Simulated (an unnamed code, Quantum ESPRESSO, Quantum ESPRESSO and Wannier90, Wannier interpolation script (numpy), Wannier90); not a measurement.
# Berry curvature and Hall response of FeB

Wanted: a Wannier model of FeB with spin–orbit coupling, checked against the run, and its Hall response.

Calculated with Quantum ESPRESSO and Wannier90; PBE, plane waves, spinors with spin–orbit coupling; Wannier interpolation.

### 1. Starting point

The structure is orthorhombic, space group Cmcm (No. 63). Conventional cell: a = 2.905 Å, b = 7.584 Å, c = 2.921 Å, α = 90.00°, β = 90.00°, γ = 90.00°. Nearest to Fe lie 7 B at 2.15 to 2.18 Å. Nearest to B lie 2 B at 1.78 Å and 7 Fe at 2.15 to 2.18 Å. Farther neighbours are not listed.

As a file:

```cif
data_structure
_symmetry_space_group_name_H-M 'P 1'
_symmetry_Int_Tables_number 1
_cell_length_a 4.0606
_cell_length_b 4.0606
_cell_length_c 2.9208
_cell_angle_alpha 90.000
_cell_angle_beta 90.000
_cell_angle_gamma 138.082
_cell_volume 32.17
loop_
_atom_site_label
_atom_site_type_symbol
_atom_site_fract_x
_atom_site_fract_y
_atom_site_fract_z
_atom_site_occupancy
Fe1 Fe 0.85423 0.14577 0.75000 1
Fe2 Fe 0.14577 0.85423 0.25000 1
B3 B 0.56661 0.43339 0.75000 1
B4 B 0.43339 0.56661 0.25000 1
```

The cell is taken from the Materials Project. The cell comes from a database of computed structures and need not be a phase that has been made.

### 2. The state with spin–orbit coupling

Anomalous and spin Hall currents need spin–orbit coupling here, so the states are spinors from the start. The run fixes the density and the energy scale for the windows of the Wannier step. With the coupling on, the direction of the moments lowers the symmetry and decides which components may be finite.

Starting order: parallel moments, majority spin along (0.00, 0.00, 1.00).

The input, scf.in:

```
&control
  calculation = 'scf', prefix = 'w', outdir = './tmp', pseudo_dir = './pseudo'
/
&system
  ibrav = 0, nat = 4, ntyp = 2
  ecutwfc = 77
  occupations = 'smearing', smearing = 'fd', degauss = 0.003675
  nbnd = 71
  noncolin = .true., lspinorb = .true.
  starting_magnetization(1) = 0.262, angle1(1) = 0.0000, angle2(1) = 0.0000
/
&electrons
  conv_thr = 1e-09, mixing_beta = 0.4, mixing_mode = 'plain', electron_maxstep = 100
/
CELL_PARAMETERS angstrom
 1.45245122 -3.79189529 0.00000000
 1.45245122 3.79189529 0.00000000
 0.00000000 0.00000000 2.92077102
ATOMIC_SPECIES
 Fe 1.0 Fe.upf
 B 1.0 B.upf
ATOMIC_POSITIONS crystal
 Fe 0.85423014 0.14576986 0.75000000
 Fe 0.14576986 0.85423014 0.25000000
 B 0.56660974 0.43339026 0.75000000
 B 0.43339026 0.56660974 0.25000000
K_POINTS automatic
 8 8 7 0 0 0
```

The run is started by

```sh
$ OMP_NUM_THREADS=1 mpirun -n 4 pw.x -nk 4 -in scf.in > scf.out
```

The log of the run:

```text
[excerpt: banner, timings and solver notes left out]
Program PWSCF v.7.5 starts
     bravais-lattice index     =            0
     lattice parameter (alat)  =       7.6733  a.u.
     unit-cell volume          =     217.1111 (a.u.)^3
     number of atoms/cell      =            4
     number of atomic types    =            2
     number of electrons       =        38.00
     number of Kohn-Sham states=           71
     kinetic-energy cutoff     =      77.0000  Ry
     charge density cutoff     =     308.0000  Ry
     scf convergence threshold =      1.0E-09
     mixing beta               =       0.4000
     number of iterations used =            8  plain     mixing
     Exchange-correlation= PBE
                           (   1   4   3   4   0   0   0)
     Noncollinear calculation with spin-orbit
     celldm(1)=   7.673332  celldm(2)=   0.000000  celldm(3)=   0.000000
     celldm(4)=   0.000000  celldm(5)=   0.000000  celldm(6)=   0.000000
     crystal axes: (cart. coord. in units of alat)
               a(1) = (   0.357698  -0.933837   0.000000 )
               a(2) = (   0.357698   0.933837   0.000000 )
               a(3) = (   0.000000   0.000000   0.719304 )
     reciprocal axes: (cart. coord. in units 2 pi/alat)
               b(1) = (  1.397827 -0.535425  0.000000 )
               b(2) = (  1.397827  0.535425 -0.000000 )
               b(3) = ( -0.000000  0.000000  1.390233 )
     PseudoPot. # 1 for Fe read from file:
     ./pseudo/Fe.upf
     Pseudo is Norm-conserving + core correction, Zval = 16.0
     Generated using ONCVPSP code by D. R. Hamann
     PseudoPot. # 2 for B  read from file:
     ./pseudo/B.upf
     Pseudo is Norm-conserving + core correction, Zval =  3.0
     Generated using ONCVPSP code by D. R. Hamann
     atomic species   valence    mass     pseudopotential
     Fe               16.00     1.00000     Fe( 1.00)
     B                 3.00     1.00000     B ( 1.00)
      8 Sym. Ops., with inversion, found ( 4 have fractional translation)
   Cartesian axes
     site n.     atom                  positions (alat units)
         1        Fe     tau(   1) = (   0.3576980  -0.6615867   0.5394779  )
         2        Fe     tau(   2) = (   0.3576980   0.6615867   0.1798260  )
         3        B      tau(   3) = (   0.3576980  -0.1244053   0.5394779  )
         4        B      tau(   4) = (   0.3576980   0.1244053   0.1798260  )
     number of k points=    84  Fermi-Dirac smearing, width (Ry)=  0.0037
                       cart. coord. in units 2pi/alat
[... cut ...]
          k =-1.3978 0.0000 0.3972 (  2468 PWs)   bands (ev):
   -69.8655 -69.8527 -68.0217 -68.0081 -36.7024 -36.6722 -36.3446 -36.3169
   -35.4744 -35.4448 -34.3264 -34.2943 -33.8364 -33.8098 -33.5856 -33.5566
     6.5995   6.6085  10.0407  10.1775  11.3054  11.4834  13.7428  14.1862
    14.5722  14.9184  15.2860  15.6666  15.7175  15.7747  15.8280  16.3574
    16.4188  16.4276  16.9174  17.0401  17.6732  18.1462  18.2985  18.3511
    18.3925  19.4040  20.0361  20.5702  21.4635  22.1521  25.2802  25.3833
    27.0614  27.3959  28.7524  28.8273  28.9471  29.2737  29.4789  29.5849
    33.8932  34.1066  35.2044  35.3851  35.5741  35.9361  36.2019  36.4864
    36.5628  36.8264  38.7128  39.0625  39.6895  40.0505  41.9179
          k =-1.3978 0.0000 0.5958 (  2480 PWs)   bands (ev):
   -69.8602 -69.8556 -68.0160 -68.0112 -36.6950 -36.6846 -36.3484 -36.3388
   -35.4618 -35.4514 -34.3190 -34.3079 -33.8479 -33.8390 -33.5684 -33.5586
     7.7608   7.8182   9.2405   9.4044  11.7638  11.8021  13.0766  13.3892
    14.6902  14.9221  14.9540  15.2337  15.7532  15.8703  15.9361  16.3408
    16.4336  16.6707  16.7038  16.9697  17.2184  17.7648  17.8234  17.9436
    18.4576  18.7210  19.6293  19.7347  23.1887  23.7704  24.6107  24.9882
    28.1499  28.5231  28.7932  29.0021  29.4906  29.9246  30.1260  30.4741
    33.3472  33.4060  33.4187  33.5343  36.2186  36.5408  36.8176  37.1257
    37.8028  38.1291  38.9825  39.2897  39.5742  39.8769  40.3344
     the Fermi energy is    18.4560 ev
!    total energy              =    -513.15039531 Ry
     estimated scf accuracy    <          6.8E-11 Ry
     smearing contrib. (-TS)   =      -0.00157009 Ry
     internal energy E=F+TS    =    -513.14882521 Ry
     The total energy is F=E-TS. E is the sum of the following terms:
     one-electron contribution =    -225.45888836 Ry
     hartree contribution      =     137.28802614 Ry
     xc contribution           =     -76.18821219 Ry
     ewald contribution        =    -348.78975080 Ry
     total magnetization       =     0.00     0.00     3.24 Bohr mag/cell
     absolute magnetization    =     3.62 Bohr mag/cell
     convergence has been achieved in  13 iterations
     XML data file, charge density, pseudopotentials, collected wavefunctions
     Called by init_run:
     Called by electrons:
     Called by c_bands:
     Called by *egterg:
     Called by h_psi:
                                        0.00s GPU  (    1116 calls)
     General routines
     Parallel routines
=------------------------------------------------------------------------------=
   JOB DONE.
=------------------------------------------------------------------------------=
=------------------------------------------------------------------------------=
   JOB DONE.
=------------------------------------------------------------------------------=
```

Elapsed: 3.5 min, on 4 MPI ranks of Arm Neoverse V1, shared host.

Read from the output:

- Fermi energy: 18.46 eV
- magnetization: 0, 0, 3.24 μB
- absolute magnetization: 3.62 μB

Spin moment in the sphere by atom:

```
atom  x (μB)  y (μB)  z (μB)  size
 Fe1    0.00    0.00    1.65  1.65
 Fe2    0.00    0.00    1.65  1.65
  B3    0.00    0.00   -0.04  0.04
  B4    0.00    0.00   -0.04  0.04
```

The run ends ferromagnetic, in the typed pattern.

### 3. States along a path

A path that lies mostly off the mesh serves as the test of the interpolation.

The input, bands.in:

```
&control
  calculation = 'bands', prefix = 'w', outdir = './tmp', pseudo_dir = './pseudo', verbosity = 'low'
/
&system
  ibrav = 0, nat = 4, ntyp = 2
  ecutwfc = 77
  occupations = 'smearing', smearing = 'fd', degauss = 0.003675
  nbnd = 71
  noncolin = .true., lspinorb = .true.
  starting_magnetization(1) = 0.262, angle1(1) = 0.0000, angle2(1) = 0.0000
/
&electrons
  conv_thr = 1e-09, mixing_beta = 0.4, mixing_mode = 'plain', electron_maxstep = 100, diago_full_acc = .true.
/
CELL_PARAMETERS angstrom
 1.45245122 -3.79189529 0.00000000
 1.45245122 3.79189529 0.00000000
 0.00000000 0.00000000 2.92077102
ATOMIC_SPECIES
 Fe 1.0 Fe.upf
 B 1.0 B.upf
ATOMIC_POSITIONS crystal
 Fe 0.85423014 0.14576986 0.75000000
 Fe 0.14576986 0.85423014 0.25000000
 B 0.56660974 0.43339026 0.75000000
 B 0.43339026 0.56660974 0.25000000
K_POINTS crystal_b
6
 0.00000000 0.00000000 0.00000000 10
 -0.50000000 0.50000000 0.00000000 10
 -0.28668009 0.71331991 0.00000000 10
 0.28668009 0.28668009 0.00000000 10
 0.00000000 0.00000000 0.00000000 10
 0.00000000 0.00000000 0.50000000 10
```

The run is started by

```sh
$ OMP_NUM_THREADS=1 mpirun -n 4 pw.x -nk 4 -in bands.in > bands.out
```

The log of the run:

```text
[excerpt: banner, timings and solver notes left out]
[banner, memory and clock lines left out]
     bravais-lattice index     =            0
     lattice parameter (alat)  =       7.6733  a.u.
     unit-cell volume          =     217.1111 (a.u.)^3
     number of atoms/cell      =            4
     number of atomic types    =            2
     number of electrons       =        38.00
     number of Kohn-Sham states=           71
     kinetic-energy cutoff     =      77.0000  Ry
     charge density cutoff     =     308.0000  Ry
     Exchange-correlation= PBE
[...]
7.9487   7.9487   7.9859   7.9859  13.2657  13.2657  14.0425  14.0425
    14.1766  14.1766  14.6592  14.6592  14.9343  14.9343  15.5815  15.5815
    17.0404  17.0404  17.2574  17.2574  18.7687  18.7687  18.9835  18.9835
    19.2797  19.2797  20.4537  20.4537  24.3360  24.3360  24.6780  24.6780
    24.9231  24.9231  25.6495  25.6495  29.0400  29.0400  29.1132  29.1132
    33.0420  33.0420  33.3425  33.3425  36.1068  36.1068  36.4413  36.4413
    36.9823  36.9823  37.1748  37.1748  43.7252  43.7252  43.9447
     XML data file, pseudopotentials, collected wavefunctions
                                        0.00s GPU  (     499 calls)
                                        0.00s GPU  (     499 calls)
```

The job ended after 77 s (4 MPI ranks).

### 4. States on the Wannier mesh

This interface needs every point of a uniform mesh, without symmetry, and many empty states for the outer window.

The input, nscf.in:

```
&control
  calculation = 'nscf', prefix = 'w', outdir = './tmp', pseudo_dir = './pseudo', verbosity = 'low'
/
&system
  ibrav = 0, nat = 4, ntyp = 2
  ecutwfc = 77
  occupations = 'smearing', smearing = 'fd', degauss = 0.003675
  nbnd = 122
  noncolin = .true., lspinorb = .true.
  starting_magnetization(1) = 0.262, angle1(1) = 0.0000, angle2(1) = 0.0000
  nosym = .true., noinv = .true.
/
&electrons
  conv_thr = 1e-09, mixing_beta = 0.4, mixing_mode = 'plain', electron_maxstep = 100, diago_full_acc = .true.
/
CELL_PARAMETERS angstrom
 1.45245122 -3.79189529 0.00000000
 1.45245122 3.79189529 0.00000000
 0.00000000 0.00000000 2.92077102
ATOMIC_SPECIES
 Fe 1.0 Fe.upf
 B 1.0 B.upf
ATOMIC_POSITIONS crystal
 Fe 0.85423014 0.14576986 0.75000000
 Fe 0.14576986 0.85423014 0.25000000
 B 0.56660974 0.43339026 0.75000000
 B 0.43339026 0.56660974 0.25000000
K_POINTS crystal
125
 0.0000000000 0.0000000000 0.0000000000 0.00800000
 0.0000000000 0.0000000000 0.2000000000 0.00800000
 0.0000000000 0.0000000000 0.4000000000 0.00800000
 ... (the rest of the uniform mesh)
```

The run is started by

```sh
$ OMP_NUM_THREADS=1 mpirun -n 4 pw.x -nk 4 -in nscf.in > nscf.out
```

The log of the run:

```text
[excerpt: banner, timings and solver notes left out]
[banner, memory and clock lines left out]
     bravais-lattice index     =            0
     lattice parameter (alat)  =       7.6733  a.u.
     unit-cell volume          =     217.1111 (a.u.)^3
     number of atoms/cell      =            4
     number of atomic types    =            2
     number of electrons       =        38.00
     number of Kohn-Sham states=          122
     kinetic-energy cutoff     =      77.0000  Ry
     charge density cutoff     =     308.0000  Ry
[...]
new r_m :   0.1804 (alat units)  1.3843 (a.u.) for type    2
     The potential is recalculated from file :
     ./tmp/w.save/charge-density
     Starting wfcs are   56 randomized atomic wfcs +   66 random wfcs
     Band Structure Calculation
     End of band structure calculation
     Number of k-points >= 100: set verbosity='high' to print the bands.
     the Fermi energy is    18.4517 ev
     (compare with:    18.4560 eV, computed in scf)
     XML data file, pseudopotentials, collected wavefunctions
                                        0.00s GPU  (    1158 calls)
                                        0.00s GPU  (    1158 calls)
```

Elapsed: 6.2 min, on 4 MPI ranks; 25 min of CPU time.

### 5. The interface to Wannier90

Overlaps between neighbouring points give spreads and the position operator; the spin matrices serve the spin current.

The input, pw2wan.in:

```
&inputpp
  outdir = './tmp', prefix = 'w', seedname = 'w'
  write_mmn = .true., write_amn = .true., write_spn = .true., spn_formatted = .true.
/
```

The run is started by

```sh
$ OMP_NUM_THREADS=1 mpirun -n 4 pw2wannier90.x -in pw2wan.in > pw2wannier90.out
```

The log of the run:

```text
[excerpt: banner, timings and solver notes left out]
[banner, memory and clock lines left out]
     Reading nscf_save data
     ./tmp/w.save/
     IMPORTANT: XC functional enforced from input :
     Exchange-correlation= PBE
                           (   1   4   3   4   0   0   0)
     Any further DFT definition will be discarded
     Please, verify this is what you really want
     Reading collected, re-writing distributed wavefunctions
      Spin CASE ( non-collinear )
  Wannier mode is: standalone
  -----------------
  *** Reading nnkp
  -----------------
[...]
0.357698   -0.661586    0.539478  1  1  1    1.000000
[... cut ...]
  *** Compute  A projections
  Number of local k points =      125
  AMN calculated
  ---------------
  *** Compute  M
  ---------------
  Number of local k points =      125
  MMN calculated
  ------------------
  *** Compute  Spin
  ------------------
  Number of local k points =      125
  SPIN calculated
  *** Orbital terms are not computed
  *** SHC terms are not computed
  ----------------
  *** Write bands
  ----------------
  *** Plot info is not printed
  *** Parity info is not printed
  ------------
  *** Stop pp
  ------------
     Internal routines:
     Internal routines:
```

Elapsed: 87 s, on 4 MPI ranks; 5.8 min of CPU time.

### 6. Wannier90

The subspace is chosen for smoothness across the zone with the frozen states kept; with no localisation steps the functions are the projections of the trial orbitals on that subspace.

The input, w.win:

```
num_wann = 52
num_bands = 106
exclude_bands = 1-16
dis_win_max = 70.07
dis_froz_max = 21.46
dis_num_iter = 100
dis_conv_tol = 1e-7
dis_mix_ratio = 0.8
num_iter = 0
conv_tol = 1e-6
conv_window = 4
num_print_cycles = 50
guiding_centres = true
spinors = true
spn_formatted = true
write_u_matrices = true
begin projections
f=0.854230,0.145770,0.750000:s;p;d
f=0.145770,0.854230,0.250000:s;p;d
f=0.566610,0.433390,0.750000:s;p
f=0.433390,0.566610,0.250000:s;p
end projections
begin unit_cell_cart
ang
 1.45245122 -3.79189529 0.00000000
 1.45245122 3.79189529 0.00000000
 0.00000000 0.00000000 2.92077102
end unit_cell_cart
begin atoms_frac
Fe 0.85423014 0.14576986 0.75000000
Fe 0.14576986 0.85423014 0.25000000
B 0.56660974 0.43339026 0.75000000
B 0.43339026 0.56660974 0.25000000
end atoms_frac
mp_grid = 5 5 5
begin kpoints
 0.0000000000 0.0000000000 0.0000000000
 0.0000000000 0.0000000000 0.2000000000
 0.0000000000 0.0000000000 0.4000000000
 ... (the rest of the uniform mesh)
end kpoints
```

The run is started by

```sh
$ OMP_NUM_THREADS=1 mpirun -n 4 wannier90.x w > wannier90.out
```

The log of the run:

```text
[excerpt: banners, tables of k-points and intermediate centres left out]
                                    SYSTEM
                                    ------
                              Lattice Vectors (Ang)
                    a_1     1.452451  -3.791895   0.000000
                    a_2     1.452451   3.791895   0.000000
                    a_3     0.000000   0.000000   2.920771
                   Unit Cell Volume:      32.17254  (Ang^3)
                        Reciprocal-Space Vectors (Ang^-1)
                    b_1     2.162959  -0.828502   0.000000
                    b_2     2.162959   0.828502  -0.000000
                    b_3    -0.000000   0.000000   2.151208
 *----------------------------------------------------------------------------*
 |   Site       Fractional Coordinate          Cartesian Coordinate (Ang)     |
 +----------------------------------------------------------------------------+
 | fe   1   0.85423   0.14577   0.75000   |    1.45245  -2.68641   2.19058    |
 | fe   2   0.14577   0.85423   0.25000   |    1.45245   2.68641   0.73019    |
 | b    1   0.56661   0.43339   0.75000   |    1.45245  -0.50515   2.19058    |
 | b    2   0.43339   0.56661   0.25000   |    1.45245   0.50515   0.73019    |
 *----------------------------------------------------------------------------*
[... cut ...]
  WF centre and spread   34  (  1.452451,  2.692236,  0.730193 )     0.57868166
  WF centre and spread   35  (  1.452451,  2.678514,  0.730193 )     0.52498973
  WF centre and spread   36  (  1.452451,  2.678677,  0.730193 )     0.55672966
  WF centre and spread   37  (  1.452451, -0.494321,  2.190578 )     0.89284279
  WF centre and spread   38  (  1.452451, -0.493875,  2.190578 )     0.85881766
  WF centre and spread   39  (  1.452451, -0.500725,  2.190578 )     0.65488260
  WF centre and spread   40  (  1.452451, -0.498435,  2.190578 )     0.64718911
  WF centre and spread   41  (  1.452451, -0.493003,  2.190578 )     0.66394233
  WF centre and spread   42  (  1.452451, -0.495950,  2.190578 )     0.64681279
  WF centre and spread   43  (  1.452451, -0.499354,  2.190578 )     0.67787265
  WF centre and spread   44  (  1.452451, -0.500191,  2.190578 )     0.64232717
  WF centre and spread   45  (  1.452451,  0.494321,  0.730193 )     0.89284279
  WF centre and spread   46  (  1.452451,  0.493875,  0.730193 )     0.85881766
  WF centre and spread   47  (  1.452451,  0.500725,  0.730193 )     0.65488260
  WF centre and spread   48  (  1.452451,  0.498435,  0.730193 )     0.64718911
  WF centre and spread   49  (  1.452451,  0.493003,  0.730193 )     0.66394233
  WF centre and spread   50  (  1.452451,  0.495950,  0.730193 )     0.64681279
  WF centre and spread   51  (  1.452451,  0.499354,  0.730193 )     0.67787265
  WF centre and spread   52  (  1.452451,  0.500191,  0.730193 )     0.64232717
  Sum of centres and spreads ( 75.527463,  0.000000, 75.940047 )    47.20296731
         Spreads (Ang^2)       Omega I      =    25.749677571
        ================       Omega D      =     0.003259806
                               Omega OD     =    21.450029932
    Final Spread (Ang^2)       Omega Total  =    47.202967310
 Writing checkpoint file w.chk... done
 *---------------------------------------------------------------------------*
 |                               PLOTTING                                    |
 *---------------------------------------------------------------------------*
 *===========================================================================*
 *===========================================================================*
 All done: wannier90 exiting
```

Wannier90's subspace iteration was stopped at its cap, which is common practice; the check of the interpolation is the first test of the model.

Read from the output:

| Quantity | Value |
| --- | --- |
| gauge-invariant spread | 25.75 Å² |
| diagonal spread | 0.003260 Å² |
| off-diagonal spread | 21.45 Å² |
| total spread | 47.20 Å² |

(Part 1 of 4 ends here.)

[Logs and program files are shortened in this print: banners, set-up blocks, solver, clock and traceback lines can be left out without a mark of their own.]

[Logs are printed without paths, hosts, clocks, repeated set-up lines and the standing remarks that a program may print on its own settings, such as how far it seeks lower states.]

[Hosts, paths, dates, database ids (printed as entryN), source tags and the programs' standing remarks are cut or masked in the printed files.]

[Where a cell is said to come from a database of computed structures, the database is the Materials Project.]

[Lattice constants of own cells that a recipe calls measured were typed without a cited source.]
